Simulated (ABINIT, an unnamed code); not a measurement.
## PbS (R3m): changed settings of a GW run in ABINIT

A base run on PbS (R3m), then changed inputs.

Method: LDA and many-body steps on it, plane waves, in ABINIT 10.8.3.

This is a report of a sequence of runs, with most program output left out.

### Step 1. The structure

The structure is trigonal, space group R3m (No. 160). The conventional cell has a = 4.225 Å, b = 4.225 Å, c = 10.356 Å, α = 90.00°, β = 90.00°, γ = 120.00°. Nearest to Pb lie 6 S at 2.96 to 3.02 Å. Nearest to S lie 6 Pb at 2.96 to 3.02 Å. Farther neighbours and most contacts between anions are not listed.

The cell and positions are those that the Materials Project relaxed with its own functionals (PBE, PBE+U or r2SCAN), kept fixed. This is not the form that PbS usually takes at ambient conditions. Spin-orbit coupling is left out unless a step names it.

### Step 2. Screening, 4×4×4 mesh, 78 bands, screening to 141.5 eV

This step: ABINIT 10.8.3; RPA screening on LDA, plane waves, norm-conserving pseudopotentials.

The RPA dielectric matrix is built and inverted for each q.

The input, run.abi:

```
acell 3*1.0 Angstrom
rprim 
  2.112661705785 1.219745804520 3.451916251808
  -2.112661705785 1.219745804520 3.451916251808
  0.000000000000 -2.439491609106 3.451916251784
ntypat 2
znucl 82 16
natom 2
typat 1 2
xred 
  0.980565780000 0.980565780000 0.980565780000
  0.475035550000 0.475035550000 0.475035550000
pp_dirpath "pseudos"
pseudos "Pb.upf, S.upf"
ecut 32
ngkpt 4 4 4
nshiftk 1
shiftk 0 0 0
kptopt 1
chksymbreak 0
istwfk *1
occopt 1
irdwfk 1
optdriver 3
nband 78
ecuteps 5.2
inclvkb 2
awtr 1
symchi 1
indata_prefix "in"
outdata_prefix "out"
tmpdata_prefix "tmp"
```

Launch:

```console
> OMP_NUM_THREADS=1 mpirun -n 4 abinit run.abi > log
```

Run time: 2.3 min. Hardware: 4 MPI ranks of AMD EPYC 7571, shared host; peak memory 1.1 GiB; 9.3 min of CPU time.

This step gave:

* ε∞ with local fields, on this mesh, along the program's q direction: 71.22
* the same without local fields: 77.59
* plasma frequency: 26.90 eV
* plane waves in the screening matrix: 181

Local fields lower ε∞ by 8 %. On a Γ-centred mesh this coarse the value itself is usually too large, while a short band sum pulls it down.

### Step 3. Base

The self-energy is evaluated for the states that the input lists, and the levels follow from it, in one-shot runs by the linearised quasiparticle equation.

This step: G0W0 on LDA, plane waves, norm-conserving pseudopotentials.

Changes to run.abi since step 2:

```diff
@@ -23,8 +23,17 @@
 irdwfk 1
-optdriver 3
+optdriver 4
 nband 78
+gwcalctyp 0
+ecutsigx 32
+symsigma 1
+nkptgw 2
+kptgw 
+  0.5000000000 0.0000000000 0.0000000000
+  0.0000000000 0.0000000000 0.0000000000
+bdgw 
+  13 16
+  12 17
 ecuteps 5.2
-inclvkb 2
-awtr 1
-symchi 1
+irdscr 1
+ppmodel 1
 indata_prefix "in"
```

The job ended after 24 s (4 MPI ranks; peak memory 0.9 GiB).

This step gave:

```
G0W0 gap on the points computed              : 0.6980 eV
starting gap on the mesh                     : 0.3282 eV
k of the valence top                         : 0.5, 0, 0
k of the conduction bottom                   : 0.5, 0, 0
Z at the valence top                         : 0.781
Z at the conduction bottom                   : 0.804
least direct G0W0 gap on the computed points : 0.6980 eV
```

The gap on the mesh goes from 0.33 eV to 0.70 eV, a correction of +0.37 eV.

### Step 4. Scissors in G

Changes to run.abi since step 3:

```diff
@@ -38,2 +38,3 @@
 ppmodel 1
+mbpt_sciss 0.5 eV
 indata_prefix "in"
```

It took 21 s on 4 MPI ranks; peak memory 0.9 GiB; 81 s of CPU time.

Numbers from this step:

```
G0W0 gap on the points computed              : 0.7410 eV
starting gap on the mesh                     : 0.3282 eV
k of the valence top                         : 0.5, 0, 0
k of the conduction bottom                   : 0.5, 0, 0
Z at the valence top                         : 0.783
Z at the conduction bottom                   : 0.805
least direct G0W0 gap on the computed points : 0.7410 eV
```

### Step 5. Point off the mesh

Changes to run.abi since step 4:

```diff
@@ -28,9 +28,7 @@
 symsigma 1
-nkptgw 2
+nkptgw 1
 kptgw 
-  0.5000000000 0.0000000000 0.0000000000
-  0.0000000000 0.0000000000 0.0000000000
+  0.137 0.291 0
 bdgw 
-  13 16
-  12 17
+  14 15
 ecuteps 5.2
@@ -38,3 +36,2 @@
 ppmodel 1
-mbpt_sciss 0.5 eV
 indata_prefix "in"
```

It took 4.6 s on 4 MPI ranks; peak memory 0.21 GiB.

The run stopped with an error after 4.6 s.

The program's words: k-point [ 1.3700E-01,  2.9100E-01,  0.0000E+00]  not in the list of k points treated in the preparatory SCF run. Change kptgw, or shiftk of previous run.

The fault put into this input: point off the mesh.

### Step 6. Side by side

Times are wall times on 4 MPI ranks of AMD EPYC 7571, shared host, good to a factor of about two. A run's time includes the screening step that it read.

```tsv
run	mesh	bands	screening cutoff (eV)	DFT gap (eV)	gap on the mesh (eV)	direct (eV)	ε∞ used	time
base	4×4×4	78	141.5	0.328	0.698	0.698	71.22	2.7 min
scissors in G	4×4×4	78	141.5	0.328	0.741	0.741	71.22	2.7 min
```

### Step 7. What came out

```json
{
  "base": "0.698 eV",
  "scissors in G": "0.741 eV",
  "known limits": "not at the basis limit; model gap, bands may invert with spin-orbit coupling; mesh may overstate the screening; no spin-orbit coupling; coarse k mesh"
}
```

**Reading.** Scissors in G: +0.043 eV against base (keys changed: mbpt_sciss). Bands and cutoff are finite, so the gap is not at the basis limit. The miss can reach some tenths of an eV and take either sign; the mesh is an error of its own. In the G0W0 runs levels were corrected at 2 k points alone, so a gap called «on the mesh» is the least over those, and an edge elsewhere would be missed. The 4×4×4 mesh is coarse for this cell, which bears on the long-range parts of exchange and screening. Where an edge is built on 6p states of lead, bismuth or thallium, scalar-relativistic gaps usually stand too wide, by a few tenths to over one eV. With atoms this heavy and so narrow a gap, spin-orbit coupling can invert the bands. These scalar-relativistic gaps are then model values, not to be set against experiment, and a spin-orbit change taken from DFT can't simply be added. For the LDA start: The RPA ε∞ on this mesh reaches over 25; with a narrow direct gap a coarse mesh can overstate it, and the correction is then too small.

[Paths, hosts, dates, memory and timing lines, banners, echoed tables and standing remarks are left out of the program output.]

[Logs are printed without paths, hosts, clocks, repeated set-up lines and the standing remarks that a program may print on its own settings, such as how far it seeks lower states.]

[Runs of the session that timed out or met a known fault of the program may be left out.]

[Hosts, paths, dates, database ids (printed as entryN), source tags and the programs' standing remarks are cut or masked in the printed files.]

[G0W0 gaps are taken among the corrected bands and points alone; a level outside them can change the order at an edge.]

[Where the unnamed code stands beside ABINIT at settings called matched, ABINIT's density can come from a denser mesh and the files from another edition; pairs whose starting gaps differed by over 0.03 eV were left out, so agreement reads better than it is.]
